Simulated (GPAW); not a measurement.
# ZnSe (Stilleite): changed settings of a GW run in GPAW

Aim: change inputs of a GW run on ZnSe (Stilleite) and see what moves.

Calculated with GPAW 26.7.0; LDA and many-body steps on it, plane waves.

### 1. The starting structure

It takes space group F-43m (No. 216, cubic). The conventional cell has a = 5.668 Å, b = 5.668 Å, c = 5.668 Å, α = 90.00°, β = 90.00°, γ = 90.00°. Nearest to Zn lie 4 Se at 2.45 Å. Se has 4 Zn at 2.45 Å nearest. Farther neighbours and most contacts between anions are not listed.

As a file:

```cif
data_structure
_symmetry_space_group_name_H-M 'P 1'
_symmetry_Int_Tables_number 1
_cell_length_a 4.0076
_cell_length_b 4.0076
_cell_length_c 4.0076
_cell_angle_alpha 60.000
_cell_angle_beta 60.000
_cell_angle_gamma 60.000
_cell_volume 45.51
loop_
_atom_site_label
_atom_site_type_symbol
_atom_site_fract_x
_atom_site_fract_y
_atom_site_fract_z
_atom_site_occupancy
Zn1 Zn 0.00000 0.00000 0.00000 1
Se2 Se 0.25000 0.25000 0.25000 1
```

The cell and positions come from the Crystallography Open Database and are kept as given unless a step says otherwise.

### 2. Base

This step: GPAW 26.7.0; G0W0 on LDA, plane waves, PAW.

G0W0 replaces the xc potential by the self-energy, built once from these orbitals. Only a window of levels is corrected, while the sums run over the empty bands that the input names.

The input, run.py:

```python
import json
import numpy as np
from gpaw.mpi import world
from gpaw.response.g0w0 import G0W0

gw = G0W0('full.gpw',
    filename='gw',
    kpts=[0],
    bands=(7, 11),
    ecut=125,
    nbands=144,
    integrate_gamma='WS',
    ppa=True)
gw.calculate()
res = {mode: {k: v for k, v in r.items() if k != 'sigma_eskwn'}
       for mode, r in gw.all_results.items()}

if world.rank == 0:
    with open('result.json', 'w') as f:
        json.dump(res, f, default=lambda x: x.tolist())
```

Command:

```
> mpirun -n 4 gpaw python run.py
```

Numbers of over 12 decimals in the logs are rounded to 6 here.

What it wrote:

```text
Using integrator: PointIntegrator
FrequencyGridDescriptor(from 0.000+0.000j to 0.000+27.211j eV, 2 points)
Nonperiodic BCs:  [False False False]
Using integrator: PointIntegrator
FrequencyGridDescriptor(from 0.000+0.000j to 0.000+27.211j eV, 2 points)
Nonperiodic BCs:  [False False False]
  ___  _ _ _
 |   || | | |
 | | || | | |
 |__ ||_____|
 |___|

BZ k-points: Symmetries present (total): 24

  [... matrices ...]
64 k-points: 4 x 4 x 4 Monkhorst-Pack grid + [1/8,1/8,1/8]
8 k-points in the irreducible part of the Brillouin zone
       k-points in crystal coordinates                weights
   0:     0.00000000    0.00000000    0.00000000          1/64
   1:     0.25000000    0.25000000    0.00000000          6/64
   2:     0.25000000    0.25000000    0.25000000          8/64
   3:     0.50000000    0.25000000   -0.25000000          6/64
   4:     0.50000000    0.25000000    0.25000000         12/64
   5:     0.50000000    0.50000000    0.00000000          3/64
   6:     0.50000000    0.50000000    0.25000000         24/64
   7:     0.50000000    0.50000000    0.50000000          4/64

Distributing spins, k-points and bands (1 x 1 x 4) over 4 processes
Number of blocks: 1

Quasi particle states:
k-points (IBZ indices): [0]
Band range: (7, 11)
  [... matrices ...]
Computational parameters:
Plane wave cut-off: 125 eV
Number of bands: 144
Coulomb cutoff: None
Broadening: 0.1 eV

fxc modes: GW
Kernel: RPA
Using Godby-Needs plasmon-pole approximation:
  Fitting energy: i*E0, E0 = 1.000 Hartree
Summing all q:

Calculating screened Coulomb potential
No Coulomb truncation
FrequencyGridDescriptor(from 0.000+0.000j to 0.000+27.211j eV, 2 points)
Removing empty qpoint cache files...

Calculating chi0 body with:
    Ground state adapter containing:
    Number of spins: 1
    Number of kpoints: 64
    Number of irreducible kpoints: 8
    Number of completely occupied states: 9
    Number of partially occupied states: 9
    Occupied states memory: 1.8984375 M / cpu

    Linear response parametrization:
    q_c: [0.0, 0.0, 0.0]
    Number of frequency points: 2
    Planewave cutoff: 125.0
    Number of bands: 144
    Number of planewaves: 137
    Broadening (eta): 1e-06
    comm.size: 4
    kncomm.size: 4
    blockcomm.size: 1

    Memory estimate of potentially large arrays:
        chi0_wGG: 0.572784 M / cpu
Integrating chi0 body.

Symmetries of q_c:
    Direct symmetries (Uq -> q): 24
    Indirect symmetries (TUq -> q): 24
In total 48 allowed symmetries.

  [... matrices ...]
8 groups of equivalent kpoints. 87.5% reduction.

Integral kind: response function
Integrating chi0 head and wings.

Symmetries of q_c:
    Direct symmetries (Uq -> q): 24
    Indirect symmetries (TUq -> q): 24
In total 48 allowed symmetries.

  [... matrices ...]
8 groups of equivalent kpoints. 87.5% reduction.

Integral kind: response function wings

Calculating chi0 body with:
    Ground state adapter containing:
    Number of spins: 1
    Number of kpoints: 64
    Number of irreducible kpoints: 8
    Number of completely occupied states: 9
    Number of partially occupied states: 9
    Occupied states memory: 1.8984375 M / cpu

    Linear response parametrization:
[... the further q-points ...]

Results:
f:      Occupation numbers
eps:     KS-eigenvalues [eV]
vxc:     KS vxc [eV]
exx:     Exact exchange [eV]
sigma:   Self-energies [eV]
dsigma:  Self-energy derivatives
Z:       Renormalization factors
qp:      QP-energies [eV]

k-point 0 (0): (0.000, 0.000, 0.000)                GW
band       f     eps     vxc     exx   sigma  dsigma       Z      qp
                                                                   GW
   7   1.000   3.551 -19.194 -21.900   2.131  -0.276   0.784   3.100
   8   1.000   3.551 -19.194 -21.900   2.131  -0.276   0.784   3.100
   9   0.000   4.595 -14.402  -9.759  -3.606  -0.240   0.806   5.431
  10   0.000   9.268 -12.094  -6.993  -4.362  -0.249   0.800   9.860
```

Run time: 30 s. Hardware: 4 MPI ranks of Arm Neoverse V1, shared host; peak memory 1.2 GiB; 2 min of CPU time.

This step gave:

```
G0W0 gap on the points computed              : 2.331 eV
least direct G0W0 gap on the computed points : 2.331 eV
Z at the valence top                         : 0.7839
Z at the conduction bottom                   : 0.8062
starting gap on the mesh                     : 1.045 eV
k of the valence top                         : 0, 0, 0
k of the conduction bottom                   : 0, 0, 0
```

The gap on the mesh goes from 1.04 eV to 2.33 eV, a correction of +1.29 eV.

### 3. Fit frequency of the plasmon pole

run.py: that of step 2 with these lines changed.

```diff
@@ -12,3 +12,4 @@
     integrate_gamma='WS',
-    ppa=True)
+    ppa=True,
+    E0=5.0)
 gw.calculate()
```

Command:

```
> mpirun -n 4 gpaw python run.py
```

What it wrote:

```text
Using integrator: PointIntegrator
FrequencyGridDescriptor(from 0.000+0.000j to 0.000+5.000j eV, 2 points)
Nonperiodic BCs:  [False False False]
Using integrator: PointIntegrator
FrequencyGridDescriptor(from 0.000+0.000j to 0.000+5.000j eV, 2 points)
Nonperiodic BCs:  [False False False]
  ___  _ _ _
 |   || | | |
 | | || | | |
 |__ ||_____|
 |___|

BZ k-points: Symmetries present (total): 24

  [... matrices ...]
64 k-points: 4 x 4 x 4 Monkhorst-Pack grid + [1/8,1/8,1/8]
8 k-points in the irreducible part of the Brillouin zone
       k-points in crystal coordinates                weights
   0:     0.00000000    0.00000000    0.00000000          1/64
   1:     0.25000000    0.25000000    0.00000000          6/64
   2:     0.25000000    0.25000000    0.25000000          8/64
[...]
6:     0.50000000    0.50000000    0.25000000         24/64
   7:     0.50000000    0.50000000    0.50000000          4/64

Distributing spins, k-points and bands (1 x 1 x 4) over 4 processes
Number of blocks: 1

Quasi particle states:
k-points (IBZ indices): [0]
Band range: (7, 11)
  [... matrices ...]
Computational parameters:
Plane wave cut-off: 125 eV
Number of bands: 144
Coulomb cutoff: None
Broadening: 0.1 eV

fxc modes: GW
Kernel: RPA
Using Godby-Needs plasmon-pole approximation:
  Fitting energy: i*E0, E0 = 0.184 Hartree
Summing all q:

Calculating screened Coulomb potential
No Coulomb truncation
FrequencyGridDescriptor(from 0.000+0.000j to 0.000+5.000j eV, 2 points)
Removing empty qpoint cache files...

Calculating chi0 body with:
    Ground state adapter containing:
    Number of spins: 1
    Number of kpoints: 64
    Number of irreducible kpoints: 8
    Number of completely occupied states: 9
    Number of partially occupied states: 9
    Occupied states memory: 1.8984375 M / cpu

    Linear response parametrization:
    q_c: [0.0, 0.0, 0.0]
    Number of frequency points: 2
    Planewave cutoff: 125.0
    Number of bands: 144
    Number of planewaves: 137
    Broadening (eta): 1e-06
    comm.size: 4
    kncomm.size: 4
    blockcomm.size: 1

    Memory estimate of potentially large arrays:
        chi0_wGG: 0.572784 M / cpu
Integrating chi0 body.

Symmetries of q_c:
    Direct symmetries (Uq -> q): 24
    Indirect symmetries (TUq -> q): 24
In total 48 allowed symmetries.

  [... matrices ...]
8 groups of equivalent kpoints. 87.5% reduction.

Integral kind: response function
Integrating chi0 head and wings.

Symmetries of q_c:
    Direct symmetries (Uq -> q): 24
    Indirect symmetries (TUq -> q): 24
In total 48 allowed symmetries.

  [... matrices ...]
8 groups of equivalent kpoints. 87.5% reduction.

Integral kind: response function wings

Calculating chi0 body with:
    Ground state adapter containing:
    Number of spins: 1
    Number of kpoints: 64
    Number of irreducible kpoints: 8
    Number of completely occupied states: 9
    Number of partially occupied states: 9
    Occupied states memory: 1.8984375 M / cpu

    Linear response parametrization:
[... the further q-points ...]

Results:
f:      Occupation numbers
eps:     KS-eigenvalues [eV]
vxc:     KS vxc [eV]
exx:     Exact exchange [eV]
sigma:   Self-energies [eV]
dsigma:  Self-energy derivatives
Z:       Renormalization factors
qp:      QP-energies [eV]

k-point 0 (0): (0.000, 0.000, 0.000)                GW
band       f     eps     vxc     exx   sigma  dsigma       Z      qp
                                                                   GW
   7   1.000   3.551 -19.194 -21.900   2.339  -0.342   0.745   3.277
   8   1.000   3.551 -19.194 -21.900   2.339  -0.342   0.745   3.277
   9   0.000   4.595 -14.402  -9.759  -3.336  -0.296   0.772   5.603
  10   0.000   9.268 -12.094  -6.993  -4.145  -0.313   0.761   9.996
```

Elapsed: 29 s, on 4 MPI ranks; peak memory 1.2 GiB; 1.9 min of CPU time.

This step gave:

| Quantity | Value |
| --- | --- |
| G0W0 gap on the points computed | 2.326 eV |
| least direct G0W0 gap on the computed points | 2.326 eV |
| Z at the valence top | 0.7452 |
| Z at the conduction bottom | 0.7715 |
| starting gap on the mesh | 1.045 eV |
| k of the valence top | 0, 0, 0 |
| k of the conduction bottom | 0, 0, 0 |

Against G0W0 in GPAW (4×4×4 mesh, 144 bands, screening to 125 eV, Godby-Needs plasmon pole), the gap moves by −0.005 eV.

### 4. Low response cutoff

run.py: that of step 3 with these lines changed.

```diff
@@ -9,7 +9,6 @@
     bands=(7, 11),
-    ecut=125,
+    ecut=20,
     nbands=144,
     integrate_gamma='WS',
-    ppa=True,
-    E0=5.0)
+    ppa=True)
 gw.calculate()
```

Command:

```
> mpirun -n 4 gpaw python run.py
```

What it wrote:

```text
Using integrator: PointIntegrator
FrequencyGridDescriptor(from 0.000+0.000j to 0.000+27.211j eV, 2 points)
Nonperiodic BCs:  [False False False]
Using integrator: PointIntegrator
FrequencyGridDescriptor(from 0.000+0.000j to 0.000+27.211j eV, 2 points)
Nonperiodic BCs:  [False False False]
  ___  _ _ _
 |   || | | |
 | | || | | |
 |__ ||_____|
 |___|

BZ k-points: Symmetries present (total): 24

  [... matrices ...]
64 k-points: 4 x 4 x 4 Monkhorst-Pack grid + [1/8,1/8,1/8]
8 k-points in the irreducible part of the Brillouin zone
       k-points in crystal coordinates                weights
   0:     0.00000000    0.00000000    0.00000000          1/64
   1:     0.25000000    0.25000000    0.00000000          6/64
   2:     0.25000000    0.25000000    0.25000000          8/64
[...]
6:     0.50000000    0.50000000    0.25000000         24/64
   7:     0.50000000    0.50000000    0.50000000          4/64

Distributing spins, k-points and bands (1 x 1 x 4) over 4 processes
Number of blocks: 1

Quasi particle states:
k-points (IBZ indices): [0]
Band range: (7, 11)
  [... matrices ...]
Computational parameters:
Plane wave cut-off: 20 eV
Number of bands: 144
Coulomb cutoff: None
Broadening: 0.1 eV

fxc modes: GW
Kernel: RPA
Using Godby-Needs plasmon-pole approximation:
  Fitting energy: i*E0, E0 = 1.000 Hartree
Summing all q:

Calculating screened Coulomb potential
No Coulomb truncation
FrequencyGridDescriptor(from 0.000+0.000j to 0.000+27.211j eV, 2 points)
Removing empty qpoint cache files...

Calculating chi0 body with:
    Ground state adapter containing:
    Number of spins: 1
    Number of kpoints: 64
    Number of irreducible kpoints: 8
    Number of completely occupied states: 9
    Number of partially occupied states: 9
    Occupied states memory: 1.8984375 M / cpu

    Linear response parametrization:
    q_c: [0.0, 0.0, 0.0]
    Number of frequency points: 2
    Planewave cutoff: 20.0
    Number of bands: 144
    Number of planewaves: 15
    Broadening (eta): 1e-06
    comm.size: 4
    kncomm.size: 4
    blockcomm.size: 1

    Memory estimate of potentially large arrays:
        chi0_wGG: 0.00686646 M / cpu
Integrating chi0 body.

Symmetries of q_c:
    Direct symmetries (Uq -> q): 24
    Indirect symmetries (TUq -> q): 24
In total 48 allowed symmetries.

  [... matrices ...]
8 groups of equivalent kpoints. 87.5% reduction.

Integral kind: response function
Integrating chi0 head and wings.

Symmetries of q_c:
    Direct symmetries (Uq -> q): 24
    Indirect symmetries (TUq -> q): 24
In total 48 allowed symmetries.

  [... matrices ...]
8 groups of equivalent kpoints. 87.5% reduction.

Integral kind: response function wings

Calculating chi0 body with:
    Ground state adapter containing:
    Number of spins: 1
    Number of kpoints: 64
    Number of irreducible kpoints: 8
    Number of completely occupied states: 9
    Number of partially occupied states: 9
    Occupied states memory: 1.8984375 M / cpu

    Linear response parametrization:
[... the further q-points ...]

Results:
f:      Occupation numbers
eps:     KS-eigenvalues [eV]
vxc:     KS vxc [eV]
exx:     Exact exchange [eV]
sigma:   Self-energies [eV]
dsigma:  Self-energy derivatives
Z:       Renormalization factors
qp:      QP-energies [eV]

k-point 0 (0): (0.000, 0.000, 0.000)                GW
band       f     eps     vxc     exx   sigma  dsigma       Z      qp
                                                                   GW
   7   1.000   3.551 -19.194 -21.900   2.448  -0.238   0.808   3.342
   8   1.000   3.551 -19.194 -21.900   2.448  -0.238   0.808   3.342
   9   0.000   4.595 -14.402  -9.759  -3.233  -0.222   0.819   5.750
  10   0.000   9.268 -12.094  -6.993  -3.816  -0.234   0.811  10.310
```

The job ended after 23 s (4 MPI ranks; peak memory 1.2 GiB; 93 s of CPU time).

This step gave:

```yaml
g0w0_gap_on_the_points_computed: 2.407 eV
least_direct_g0w0_gap_on_the_computed_points: 2.407 eV
z_at_the_valence_top: 0.8080
z_at_the_conduction_bottom: 0.8185
starting_gap_on_the_mesh: 1.045 eV
k_of_the_valence_top: 0, 0, 0
k_of_the_conduction_bottom: 0, 0, 0
```

### 5. Wider window of levels

run.py: that of step 4 with these lines changed.

```diff
@@ -8,4 +8,4 @@
     kpts=[0],
-    bands=(7, 11),
-    ecut=20,
+    bands=(3, 13),
+    ecut=125,
     nbands=144,
```

Command:

```
> mpirun -n 4 gpaw python run.py
```

What it wrote:

```text
Using integrator: PointIntegrator
FrequencyGridDescriptor(from 0.000+0.000j to 0.000+27.211j eV, 2 points)
Nonperiodic BCs:  [False False False]
Using integrator: PointIntegrator
FrequencyGridDescriptor(from 0.000+0.000j to 0.000+27.211j eV, 2 points)
Nonperiodic BCs:  [False False False]
  ___  _ _ _
 |   || | | |
 | | || | | |
 |__ ||_____|
 |___|

BZ k-points: Symmetries present (total): 24

  [... matrices ...]
64 k-points: 4 x 4 x 4 Monkhorst-Pack grid + [1/8,1/8,1/8]
8 k-points in the irreducible part of the Brillouin zone
[...]
sigma:   Self-energies [eV]
dsigma:  Self-energy derivatives
Z:       Renormalization factors
qp:      QP-energies [eV]

k-point 0 (0): (0.000, 0.000, 0.000)                GW
band       f     eps     vxc     exx   sigma  dsigma       Z      qp
                                                                   GW
   3   1.000  -3.076 -37.318 -48.203   8.926  -0.418   0.705  -4.457
   4   1.000  -2.717 -39.708 -50.972   9.214  -0.417   0.706  -4.164
   5   1.000  -2.717 -39.708 -50.972   9.214  -0.417   0.706  -4.164
[...]
11   0.000   9.268 -12.094  -6.993  -4.362  -0.249   0.800   9.860
  12   0.000   9.268 -12.094  -6.993  -4.362  -0.249   0.800   9.860
```

The job ended after 41 s (4 MPI ranks; peak memory 1.2 GiB).

This step gave:

| Item | Value |
| --- | --- |
| G0W0 gap on the points computed | 2.331 eV |
| least direct G0W0 gap on the computed points | 2.331 eV |
| starting gap on the mesh | 1.045 eV |
| k of the valence top | 0, 0, 0 |
| k of the conduction bottom | 0, 0, 0 |

Against G0W0 in GPAW (4×4×4 mesh, 144 bands, screening to 125 eV, Godby-Needs plasmon pole), the gap moves by +0.000 eV.

### 6. Fewer bands

run.py: that of step 5 with these lines changed.

```diff
@@ -8,5 +8,5 @@
     kpts=[0],
-    bands=(3, 13),
+    bands=(7, 11),
     ecut=125,
-    nbands=144,
+    nbands=13,
     integrate_gamma='WS',
```

Command:

```
> mpirun -n 4 gpaw python run.py
```

What it wrote:

```text
Using integrator: PointIntegrator
FrequencyGridDescriptor(from 0.000+0.000j to 0.000+27.211j eV, 2 points)
Nonperiodic BCs:  [False False False]
Using integrator: PointIntegrator
FrequencyGridDescriptor(from 0.000+0.000j to 0.000+27.211j eV, 2 points)
Nonperiodic BCs:  [False False False]
  ___  _ _ _
 |   || | | |
 | | || | | |
 |__ ||_____|
 |___|

BZ k-points: Symmetries present (total): 24

  [... matrices ...]
64 k-points: 4 x 4 x 4 Monkhorst-Pack grid + [1/8,1/8,1/8]
8 k-points in the irreducible part of the Brillouin zone
       k-points in crystal coordinates                weights
   0:     0.00000000    0.00000000    0.00000000          1/64
   1:     0.25000000    0.25000000    0.00000000          6/64
   2:     0.25000000    0.25000000    0.25000000          8/64
[...]
6:     0.50000000    0.50000000    0.25000000         24/64
   7:     0.50000000    0.50000000    0.50000000          4/64

Distributing spins, k-points and bands (1 x 1 x 4) over 4 processes
Number of blocks: 1

Quasi particle states:
k-points (IBZ indices): [0]
Band range: (7, 11)
  [... matrices ...]
Computational parameters:
Plane wave cut-off: 125 eV
Number of bands: 13
Coulomb cutoff: None
Broadening: 0.1 eV

fxc modes: GW
Kernel: RPA
Using Godby-Needs plasmon-pole approximation:
  Fitting energy: i*E0, E0 = 1.000 Hartree
Summing all q:

Calculating screened Coulomb potential
No Coulomb truncation
FrequencyGridDescriptor(from 0.000+0.000j to 0.000+27.211j eV, 2 points)
Removing empty qpoint cache files...

Calculating chi0 body with:
    Ground state adapter containing:
    Number of spins: 1
    Number of kpoints: 64
    Number of irreducible kpoints: 8
    Number of completely occupied states: 9
    Number of partially occupied states: 9
    Occupied states memory: 1.8984375 M / cpu

    Linear response parametrization:
    q_c: [0.0, 0.0, 0.0]
    Number of frequency points: 2
    Planewave cutoff: 125.0
    Number of bands: 13
    Number of planewaves: 137
    Broadening (eta): 1e-06
    comm.size: 4
    kncomm.size: 4
    blockcomm.size: 1

    Memory estimate of potentially large arrays:
        chi0_wGG: 0.572784 M / cpu
Integrating chi0 body.

Symmetries of q_c:
    Direct symmetries (Uq -> q): 24
    Indirect symmetries (TUq -> q): 24
In total 48 allowed symmetries.

  [... matrices ...]
8 groups of equivalent kpoints. 87.5% reduction.

Integral kind: response function
Integrating chi0 head and wings.

Symmetries of q_c:
    Direct symmetries (Uq -> q): 24
    Indirect symmetries (TUq -> q): 24
In total 48 allowed symmetries.

  [... matrices ...]
8 groups of equivalent kpoints. 87.5% reduction.

Integral kind: response function wings

Calculating chi0 body with:
    Ground state adapter containing:
    Number of spins: 1
    Number of kpoints: 64
    Number of irreducible kpoints: 8
    Number of completely occupied states: 9
    Number of partially occupied states: 9
    Occupied states memory: 1.8984375 M / cpu

    Linear response parametrization:
[... the further q-points ...]

Results:
f:      Occupation numbers
eps:     KS-eigenvalues [eV]
vxc:     KS vxc [eV]
exx:     Exact exchange [eV]
sigma:   Self-energies [eV]
dsigma:  Self-energy derivatives
Z:       Renormalization factors
qp:      QP-energies [eV]

k-point 0 (0): (0.000, 0.000, 0.000)                GW
band       f     eps     vxc     exx   sigma  dsigma       Z      qp
                                                                   GW
   7   1.000   3.551 -19.194 -21.900   3.233  -0.259   0.794   3.969
   8   1.000   3.551 -19.194 -21.900   3.233  -0.259   0.794   3.969
   9   0.000   4.595 -14.402  -9.759  -2.004  -0.221   0.819   6.756
  10   0.000   9.268 -12.094  -6.993  -2.240  -0.214   0.823  11.624
```

Wall time 6.7 s (4 MPI ranks); peak memory 1.1 GiB; 26 s of CPU time.

This step gave:

```yaml
g0w0_gap_on_the_points_computed: 2.787 eV
least_direct_g0w0_gap_on_the_computed_points: 2.787 eV
z_at_the_valence_top: 0.7944
z_at_the_conduction_bottom: 0.8188
starting_gap_on_the_mesh: 1.045 eV
k_of_the_valence_top: 0, 0, 0
k_of_the_conduction_bottom: 0, 0, 0
```

(Part 1 of 2 ends here.)

[Paths, hosts, dates, memory and timing lines, banners, echoed tables and standing remarks are left out of the program output.]

[Logs are printed without paths, hosts, clocks, repeated set-up lines and the standing remarks that a program may print on its own settings, such as how far it seeks lower states.]

[Runs of the session that timed out or met a known fault of the program may be left out.]

[Hosts, paths, dates, database ids (printed as entryN), source tags and the programs' standing remarks are cut or masked in the printed files.]
